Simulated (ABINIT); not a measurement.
# A GW chain in ABINIT: TePb (Fm-3m), part 2 of 3

How does a plane-wave GW calculation on TePb (Fm-3m) run from the first input to the gap?

ABINIT 10.8.3; LDA and many-body steps on it, plane waves. Known limits of the many-body steps: not at the basis limit; model gap, bands may invert with spin-orbit coupling; exchange with frozen shells missing; mesh may overstate the screening; no spin-orbit coupling; coarse k mesh.

So far. Step 2 (Ground state): The gap is direct, at (0.500, 0.000, 0.000).

### 3. Bands along the symmetry lines

Level of this step: DFT, LDA, plane waves, norm-conserving pseudopotentials (ABINIT).

The cheap functional maps the bands first; the places of the edges decide which points the dearer methods must see.

run.abi reads:

```
acell 3*1.0 Angstrom
rprim 
  0.000000000000 3.231000000000 3.231000000000
  3.231000000000 -0.000000000000 3.231000000000
  3.231000000000 3.231000000000 -0.000000000000
ntypat 2
znucl 52 82
natom 2
typat 1 2
xred 
  0.500000000000 0.500000000000 0.500000000000
  0.000000000000 0.000000000000 0.000000000000
pp_dirpath "pseudos"
pseudos "Te.upf, Pb.upf"
ecut 34
iscf -2
irdden 1
kptopt 0
nkpt 50
kpt 
  0.00000000 0.00000000 0.00000000
  0.06250000 0.00000000 0.06250000
  0.12500000 0.00000000 0.12500000
  0.18750000 0.00000000 0.18750000
  0.25000000 0.00000000 0.25000000
  0.31250000 0.00000000 0.31250000
  0.37500000 0.00000000 0.37500000
  0.43750000 0.00000000 0.43750000
  0.50000000 0.00000000 0.50000000
  0.51562500 0.03125000 0.51562500
  0.53125000 0.06250000 0.53125000
  0.54687500 0.09375000 0.54687500
  0.56250000 0.12500000 0.56250000
  0.57812500 0.15625000 0.57812500
  0.59375000 0.18750000 0.59375000
  0.60937500 0.21875000 0.60937500
  0.62500000 0.25000000 0.62500000
  0.37500000 0.37500000 0.75000000
  0.32812500 0.32812500 0.65625000
  0.28125000 0.28125000 0.56250000
  0.23437500 0.23437500 0.46875000
  0.18750000 0.18750000 0.37500000
  0.14062500 0.14062500 0.28125000
  0.09375000 0.09375000 0.18750000
  0.04687500 0.04687500 0.09375000
  0.00000000 0.00000000 0.00000000
  0.06250000 0.06250000 0.06250000
  0.12500000 0.12500000 0.12500000
  0.18750000 0.18750000 0.18750000
  0.25000000 0.25000000 0.25000000
  0.31250000 0.31250000 0.31250000
  0.37500000 0.37500000 0.37500000
  0.43750000 0.43750000 0.43750000
  0.50000000 0.50000000 0.50000000
  0.50000000 0.46875000 0.53125000
  0.50000000 0.43750000 0.56250000
  0.50000000 0.40625000 0.59375000
  0.50000000 0.37500000 0.62500000
  0.50000000 0.34375000 0.65625000
  0.50000000 0.31250000 0.68750000
  0.50000000 0.28125000 0.71875000
  0.50000000 0.25000000 0.75000000
  0.50000000 0.21875000 0.71875000
  0.50000000 0.18750000 0.68750000
  0.50000000 0.15625000 0.65625000
  0.50000000 0.12500000 0.62500000
  0.50000000 0.09375000 0.59375000
  0.50000000 0.06250000 0.56250000
  0.50000000 0.03125000 0.53125000
  0.50000000 0.00000000 0.50000000
istwfk *1
nband 22
nbdbuf 2
tolwfr 1e-08
nstep 40
prtwf 0
prtvol 0
indata_prefix "in"
outdata_prefix "out"
tmpdata_prefix "tmp"
```

Run with:

```bash
$ OMP_NUM_THREADS=1 mpirun -n 4 abinit run.abi > log
```

Numbers of over 12 decimals in the logs are rounded to 6 here.

Output:

```text
.Version 10.8.3 of ABINIT. v10.8.2 released Aug 2026.

 Symmetries : space group Fm -3 m (#225); Bravais cF (face-center cubic)
[... echo of the input left out ...]
== DATASET  1 ==================================================================
-   mpi_nproc: 4, omp_nthreads: 1 (-1 if OMP is not activated)

--- !DatasetInfo
iteration_state: {dtset: 1, }
dimensions: {natom: 2, nkpt: 50, mband: 22, nsppol: 1, nspinor: 1, nspden: 1, mpw: 4338, }
cutoff_energies: {ecut:  34.0, pawecutdg:  -1.0, }
electrons: {nelect:   3.00000000E+01, charge:   0.00000000E+00, occopt:   1.00000000E+00, tsmear:   1.00000000E-02, }

 Real(R)+Recip(G) space primitive vectors, cartesian coordinates (Bohr,Bohr^-1):
 R(1)=  0.0000000  6.1057051  6.1057051  G(1)= -0.0818906  0.0818906  0.0818906
 R(2)=  6.1057051  0.0000000  6.1057051  G(2)=  0.0818906 -0.0818906  0.0818906
 R(3)=  6.1057051  6.1057051  0.0000000  G(3)=  0.0818906  0.0818906 -0.0818906
 Unit cell volume ucvol=  4.5523692E+02 bohr^3
 Angles (23,13,12)=  6.00000000E+01  6.00000000E+01  6.00000000E+01 degrees

 getcut: wavevector=  0.0000  0.0000  0.0000  ngfft=  48  48  48
         ecut(hartree)=     34.000   => boxcut(ratio)=   2.11780

--- Pseudopotential description ------------------------------------------------
- Te Generated using ONCVPSP code by D. R. Hamann
- 52.00000  16.00000  180309                  znucl, zion, pspdat
12 -1012 2 -1 1278                            pspcod,pspxc,lmax,lloc,mmax
     nproj     2     2     2
  pspatm : epsatm=   36.15519577
         --- l  ekb(1:nproj) -->
             0    6.378114    0.800275
             1    5.754725    1.077586
             2   -5.964186   -1.845108
 pspatm: atomic psp has been read  and splines computed

- Pb Generated using ONCVPSP code by D. R. Hamann
- 82.00000  14.00000  180309                  znucl, zion, pspdat
12 -1012 2 -1 1638                            pspcod,pspxc,lmax,lloc,mmax
     nproj     2     2     2
  pspatm : epsatm=   44.14136491
         --- l  ekb(1:nproj) -->
[...]
pspatm: atomic psp has been read  and splines computed

--------------------------------------------------------------------------------

================================================================================
 prteigrs : about to open file out_EIG
 Non-SCF case, kpt    1 (  0.00000  0.00000  0.00000), residuals and eigenvalues=
  1.97E-09  5.12E-09  9.94E-10  1.59E-09  2.32E-09  5.50E-09  6.88E-09  1.59E-09
  3.31E-09  8.23E-09  2.89E-09  5.68E-09  2.83E-09  5.08E-09  7.38E-09  4.76E-09
  4.14E-09  9.30E-09  8.78E-09  4.75E-09  5.66E-09  5.07E-05
 -1.1828E+00 -1.1828E+00 -1.1826E+00 -1.1826E+00 -1.1826E+00 -4.6734E-01
 -4.6734E-01 -4.6689E-01 -4.6689E-01 -4.6689E-01 -3.0080E-01 -6.8403E-02
[...]
3.5823E-01  3.5823E-01  3.5823E-01  4.1666E-01
 Non-SCF case, kpt    2 (  0.06250  0.00000  0.06250), residuals and eigenvalues=
  8.61E-09  8.59E-09  2.48E-09  3.98E-09  7.27E-09  3.08E-09  8.02E-09  2.43E-09
[...]
3.4703E-01  3.6634E-01  3.6634E-01  4.2685E-01
 Non-SCF case, kpt    3 (  0.12500  0.00000  0.12500), residuals and eigenvalues=
[...]
3.2741E-01  3.8809E-01  3.8809E-01  4.3287E-01
[...]
Non-SCF case, kpt   49 (  0.50000  0.03125  0.53125), residuals and eigenvalues=
[...]
Non-SCF case, kpt   50 (  0.50000  0.00000  0.50000), residuals and eigenvalues=
[...]
--- !ResultsGS
iteration_state: {dtset: 1, }
comment   : Summary of ground state results
lattice_vectors:
- [  0.0000000,   6.1057051,   6.1057051, ]
- [  6.1057051,  -0.0000000,   6.1057051, ]
- [  6.1057051,   6.1057051,  -0.0000000, ]
lattice_lengths: [   8.63477,    8.63477,    8.63477, ]
lattice_angles: [ 60.000,  60.000,  60.000, ] # degrees, (23, 13, 12)
lattice_volume:   4.5523692E+02
convergence: {deltae:  0.000E+00, res2:  0.000E+00, residm:  9.976E-09, diffor:  0.000E+00, }
etotal    :  -1.74919342E+02
entropy   :   0.00000000E+00
fermie    :   1.42413081E-01
cartesian_stress_tensor: null
pressure_GPa: null
xred      :
- [  5.0000E-01,   5.0000E-01,   5.0000E-01, Te]
- [  0.0000E+00,   0.0000E+00,   0.0000E+00, Pb]
cartesian_forces: null
force_length_stats: {min: null, max: null, mean: null, }

 Integrated electronic density in atomic spheres:
 ------------------------------------------------
 Atom  Sphere_radius  Integrated_density
[...]
================================================================================

 ----iterations are completed or convergence reached----

 Mean square residual over all n,k,spin=   51.139E-10; max=  99.761E-10
 reduced coordinates (array xred) for    2 atoms
       0.500000000000      0.500000000000      0.500000000000
       0.000000000000      0.000000000000      0.000000000000

 cartesian coordinates (angstrom) at end:
    1      3.231000     3.231000     3.231000
    2      0.000000     0.000000     0.000000
 length scales=  1.889726125908  1.889726125908  1.889726125908 bohr
              =  1.000000000000  1.000000000000  1.000000000000 angstroms
 prteigrs : about to open file out_EIG
 Eigenvalues (hartree) for nkpt=  50  k points:
 kpt#   1, nband= 22, wtk=  1.00000, kpt=  0.0000  0.0000  0.0000 (reduced coord)
[...]
kpt#   2, nband= 22, wtk=  1.00000, kpt=  0.0625  0.0000  0.0625 (reduced coord)
[...]
kpt#   3, nband= 22, wtk=  1.00000, kpt=  0.1250  0.0000  0.1250 (reduced coord)
[...]
kpt#  49, nband= 22, wtk=  1.00000, kpt=  0.5000  0.0313  0.5313 (reduced coord)
[...]
0.33571    0.34218    0.38449    0.52708    0.54162    0.54879
 kpt#  50, nband= 22, wtk=  1.00000, kpt=  0.5000  0.0000  0.5000 (reduced coord)
  -1.18284   -1.18282   -1.18262   -1.18259   -1.18259   -0.46975   -0.46726   -0.46692
  -0.46592   -0.46592   -0.23939   -0.12925   -0.02222    0.04063    0.04063    0.26425
   0.34148    0.34148    0.38546    0.52406    0.54506    0.55316

== END DATASET(S) ==============================================================
================================================================================

 -outvars: echo values of variables after computation  --------
            nband          22
             nkpt          50
          spgroup         225
 [... the other variables as echoed above ...]

 Calculation completed.
```

The job ended after 53 s (4 MPI ranks of Intel Xeon at 2.80GHz (Skylake/Cascade Lake), shared host; peak memory 0.36 GiB).

This step gave:

- gap: 0.6555 eV
- k of the valence top: 0.5, 0.5, 0.5
- k of the conduction bottom: 0.5, 0.5, 0.5
- least direct gap: 0.6555 eV

The gap is 0.656 eV, as in the run before at this level.

Electronic bands along the path, in eV, zero at the top of the highest filled band:

| point | band 12 | band 13 | band 14 | band 15 | band 16 | band 17 | band 18 | band 19 |
| --- | --- | --- | --- | --- | --- | --- | --- | --- |
| Γ | -5.74 | -1.31 | -1.31 | -1.31 | 4.03 | 4.03 | 4.03 | 5.87 |
| halfway | -6.95 | -2.12 | -2.12 | -1.39 | 2.54 | 4.09 | 4.46 | 4.46 |
| X | -7.39 | -4.48 | -2.77 | -2.77 | 3.32 | 5.42 | 5.42 | 6.61 |
| halfway | -7.61 | -4.38 | -2.64 | -2.57 | 3.62 | 4.87 | 5.00 | 6.41 |
| U | -8.04 | -4.10 | -2.27 | -2.07 | 3.54 | 3.75 | 5.14 | 5.89 |
| jump to K | -8.04 | -4.10 | -2.27 | -2.07 | 3.54 | 3.75 | 5.14 | 5.89 |
| halfway | -7.40 | -2.43 | -0.70 | -0.12 | 1.26 | 1.60 | 4.22 | 6.14 |
| Γ | -5.74 | -1.31 | -1.31 | -1.31 | 4.03 | 4.03 | 4.03 | 5.87 |
| halfway | -7.10 | -1.14 | -1.14 | -0.66 | 2.07 | 2.42 | 2.42 | 5.99 |
| L | -8.65 | -0.84 | -0.84 | 0.00 | 0.66 | 1.24 | 1.24 | 8.37 |
| halfway | -8.40 | -2.75 | -2.55 | -0.43 | 1.28 | 3.53 | 3.99 | 6.89 |
| W | -8.07 | -3.76 | -3.76 | -0.32 | 1.61 | 5.22 | 5.22 | 6.83 |
| halfway | -7.75 | -4.29 | -3.11 | -1.83 | 3.63 | 3.94 | 5.73 | 6.22 |
| X | -7.39 | -4.48 | -2.77 | -2.77 | 3.32 | 5.42 | 5.42 | 6.61 |

The electronic bands as a text plot (rows in eV, shown from -8.0 to 5.9 only):

```
    5.6 |++        +++     +     +++++++++++               ++++++
    5.0 |  ++   +++   +++++ ++                          ++++   ++
    4.4 |    +++        +     +++                      +    + +
    3.8 |++++ ++++     ++++      ++++++++             +      ++
    3.3 | +       +++++   +              ++          ++        ++
    2.7 |     ++           +       ++      ++        +
    2.1 |  ++               ++   ++         +++     +      ++
    1.5 |    +                +++            ++++ ++  +++++
    1.0 |                                      +++++++
    0.4 |                                        +
   -0.2 |    *                *****          **************
   -0.8 | ***               *********      *********       **
   -1.4 |**** **           ***     **********     ***
   -1.9 |    ***         ***     **                 **       **
   -2.5 |       ***********     *                    **        **
   -3.1 |                   ****                       *     ***
   -3.7 |         *        *                            *****
   -4.2 |          ********                                 *****
   -4.8 |
   -5.4 |
   -6.0 |****                        ******
   -6.6 |    *                     **      *
   -7.1 |     ********          ***         *                   *
   -7.7 |             ****    **             **             ****
         Γ           X  U|K            Γ         L        W     X
```

### 4. Empty states on the mesh, 4×4×4 mesh, 63 bands

The sums over transitions need many empty states on a uniform mesh; this step solves for them.

run.abi reads:

```
acell 3*1.0 Angstrom
rprim 
  0.000000000000 3.231000000000 3.231000000000
  3.231000000000 -0.000000000000 3.231000000000
  3.231000000000 3.231000000000 -0.000000000000
ntypat 2
znucl 52 82
natom 2
typat 1 2
xred 
  0.500000000000 0.500000000000 0.500000000000
  0.000000000000 0.000000000000 0.000000000000
pp_dirpath "pseudos"
pseudos "Te.upf, Pb.upf"
ecut 34
ngkpt 4 4 4
nshiftk 1
shiftk 0 0 0
kptopt 1
chksymbreak 0
iscf -2
irdden 1
istwfk *1
nband 63
nbdbuf 4
tolwfr 1e-09
nstep 60
prtvol 0
indata_prefix "in"
outdata_prefix "out"
tmpdata_prefix "tmp"
```

Output:

```text
.Version 10.8.3 of ABINIT. v10.8.2 released Aug 2026.

 Symmetries : space group Fm -3 m (#225); Bravais cF (face-center cubic)
[... echo of the input left out ...]
== DATASET  1 ==================================================================
-   mpi_nproc: 4, omp_nthreads: 1 (-1 if OMP is not activated)

--- !DatasetInfo
iteration_state: {dtset: 1, }
dimensions: {natom: 2, nkpt: 8, mband: 63, nsppol: 1, nspinor: 1, nspden: 1, mpw: 4338, }
cutoff_energies: {ecut:  34.0, pawecutdg:  -1.0, }
electrons: {nelect:   3.00000000E+01, charge:   0.00000000E+00, occopt:   1.00000000E+00, tsmear:   1.00000000E-02, }

 Real(R)+Recip(G) space primitive vectors, cartesian coordinates (Bohr,Bohr^-1):
 R(1)=  0.0000000  6.1057051  6.1057051  G(1)= -0.0818906  0.0818906  0.0818906
 R(2)=  6.1057051  0.0000000  6.1057051  G(2)=  0.0818906 -0.0818906  0.0818906
 R(3)=  6.1057051  6.1057051  0.0000000  G(3)=  0.0818906  0.0818906 -0.0818906
 Unit cell volume ucvol=  4.5523692E+02 bohr^3
 Angles (23,13,12)=  6.00000000E+01  6.00000000E+01  6.00000000E+01 degrees

 getcut: wavevector=  0.0000  0.0000  0.0000  ngfft=  48  48  48
         ecut(hartree)=     34.000   => boxcut(ratio)=   2.11780

--- Pseudopotential description ------------------------------------------------
- Te Generated using ONCVPSP code by D. R. Hamann
- 52.00000  16.00000  180309                  znucl, zion, pspdat
12 -1012 2 -1 1278                            pspcod,pspxc,lmax,lloc,mmax
     nproj     2     2     2
  pspatm : epsatm=   36.15519577
         --- l  ekb(1:nproj) -->
             0    6.378114    0.800275
             1    5.754725    1.077586
             2   -5.964186   -1.845108
 pspatm: atomic psp has been read  and splines computed

- Pb Generated using ONCVPSP code by D. R. Hamann
- 82.00000  14.00000  180309                  znucl, zion, pspdat
12 -1012 2 -1 1638                            pspcod,pspxc,lmax,lloc,mmax
     nproj     2     2     2
  pspatm : epsatm=   44.14136491
         --- l  ekb(1:nproj) -->
[...]
pspatm: atomic psp has been read  and splines computed

--------------------------------------------------------------------------------

================================================================================
 prteigrs : about to open file out_EIG
 Non-SCF case, kpt    1 (  0.00000  0.00000  0.00000), residuals and eigenvalues=
  1.20E-10  5.38E-10  1.40E-10  6.36E-10  7.17E-10  2.20E-10  6.65E-10  3.28E-10
  5.65E-10  7.06E-10  3.86E-10  2.09E-10  1.09E-10  2.77E-10  6.44E-10  3.01E-10
  6.13E-10  7.37E-10  1.92E-10  4.00E-10  5.06E-10  5.03E-10  2.03E-10  3.65E-10
[...]
5.40E-10  9.61E-10  6.27E-10  4.47E-10  6.89E-10  4.44E-09  5.63E-10
 -1.1828E+00 -1.1828E+00 -1.1826E+00 -1.1826E+00 -1.1826E+00 -4.6734E-01
 -4.6734E-01 -4.6689E-01 -4.6689E-01 -4.6689E-01 -3.0080E-01 -6.8403E-02
  9.4439E-02  9.4439E-02  9.4439E-02  2.9069E-01  2.9069E-01  2.9069E-01
[...]
1.3043E+00  1.3043E+00  1.3075E+00  1.3075E+00  1.3075E+00  1.3531E+00
  1.3531E+00  1.3531E+00  1.4183E+00  1.4183E+00  1.4183E+00  1.4252E+00
[...]
prteigrs : prtvol=0 or 1, do not print more k-points.

--- !ResultsGS
iteration_state: {dtset: 1, }
comment   : Summary of ground state results
lattice_vectors:
- [  0.0000000,   6.1057051,   6.1057051, ]
- [  6.1057051,  -0.0000000,   6.1057051, ]
- [  6.1057051,   6.1057051,  -0.0000000, ]
lattice_lengths: [   8.63477,    8.63477,    8.63477, ]
lattice_angles: [ 60.000,  60.000,  60.000, ] # degrees, (23, 13, 12)
lattice_volume:   4.5523692E+02
convergence: {deltae:  0.000E+00, res2:  0.000E+00, residm:  9.879E-10, diffor:  0.000E+00, }
etotal    :  -1.74919342E+02
entropy   :   0.00000000E+00
fermie    :   1.42413081E-01
cartesian_stress_tensor: null
pressure_GPa: null
xred      :
- [  5.0000E-01,   5.0000E-01,   5.0000E-01, Te]
- [  0.0000E+00,   0.0000E+00,   0.0000E+00, Pb]
cartesian_forces: null
force_length_stats: {min: null, max: null, mean: null, }

 Integrated electronic density in atomic spheres:
 ------------------------------------------------
 Atom  Sphere_radius  Integrated_density
[...]
================================================================================

 ----iterations are completed or convergence reached----

 Mean square residual over all n,k,spin=   52.661E-11; max=  98.791E-11
 reduced coordinates (array xred) for    2 atoms
       0.500000000000      0.500000000000      0.500000000000
       0.000000000000      0.000000000000      0.000000000000

 cartesian coordinates (angstrom) at end:
    1      3.231000     3.231000     3.231000
    2      0.000000     0.000000     0.000000
 length scales=  1.889726125908  1.889726125908  1.889726125908 bohr
              =  1.000000000000  1.000000000000  1.000000000000 angstroms
 prteigrs : about to open file out_EIG
 Eigenvalues (hartree) for nkpt=   8  k points:
 kpt#   1, nband= 63, wtk=  0.01563, kpt=  0.0000  0.0000  0.0000 (reduced coord)
[...]
1.18197    1.18197    1.18197    1.22072    1.27591    1.28453    1.28453    1.30425
   1.30425    1.30425    1.30748    1.30748    1.30748    1.35308    1.35308    1.35308
   1.41830    1.41830    1.41830    1.42520    1.42520    1.42520    1.45563
 prteigrs : prtvol=0 or 1, do not print more k-points.

== END DATASET(S) ==============================================================
================================================================================

 -outvars: echo values of variables after computation  --------
            nband          63
             nkpt           8
          spgroup         225
 [... the other variables as echoed above ...]

 Calculation completed.
```

Run time: 74 s. Hardware: 4 MPI ranks; peak memory 0.33 GiB.

This step gave:

```yaml
gap: 0.6555 eV
k_of_the_valence_top: 0.5, 0, 0
k_of_the_conduction_bottom: 0.5, 0, 0
least_direct_gap: 0.6555 eV
k_points_computed: 8
lowest_point_of_the_top_converged_band_above_the_valence_top: 34.72 eV
```

On this mesh the gap is 0.656 eV.

(Continued in part 3 of 3.)

[Paths, hosts, dates, memory and timing lines, banners, echoed tables and standing remarks are left out of the program output.]

[Logs are printed without paths, hosts, clocks, repeated set-up lines and the standing remarks that a program may print on its own settings, such as how far it seeks lower states.]

[Runs of the session that timed out or met a known fault of the program may be left out.]

[Hosts, paths, dates, database ids (printed as entryN), source tags and the programs' standing remarks are cut or masked in the printed files.]

[G0W0 gaps are taken among the corrected bands and points alone; a level outside them can change the order at an edge.]

[Where the unnamed code stands beside ABINIT at settings called matched, ABINIT's density can come from a denser mesh and the files from another edition; pairs whose starting gaps differed by over 0.03 eV were left out, so agreement reads better than it is.]
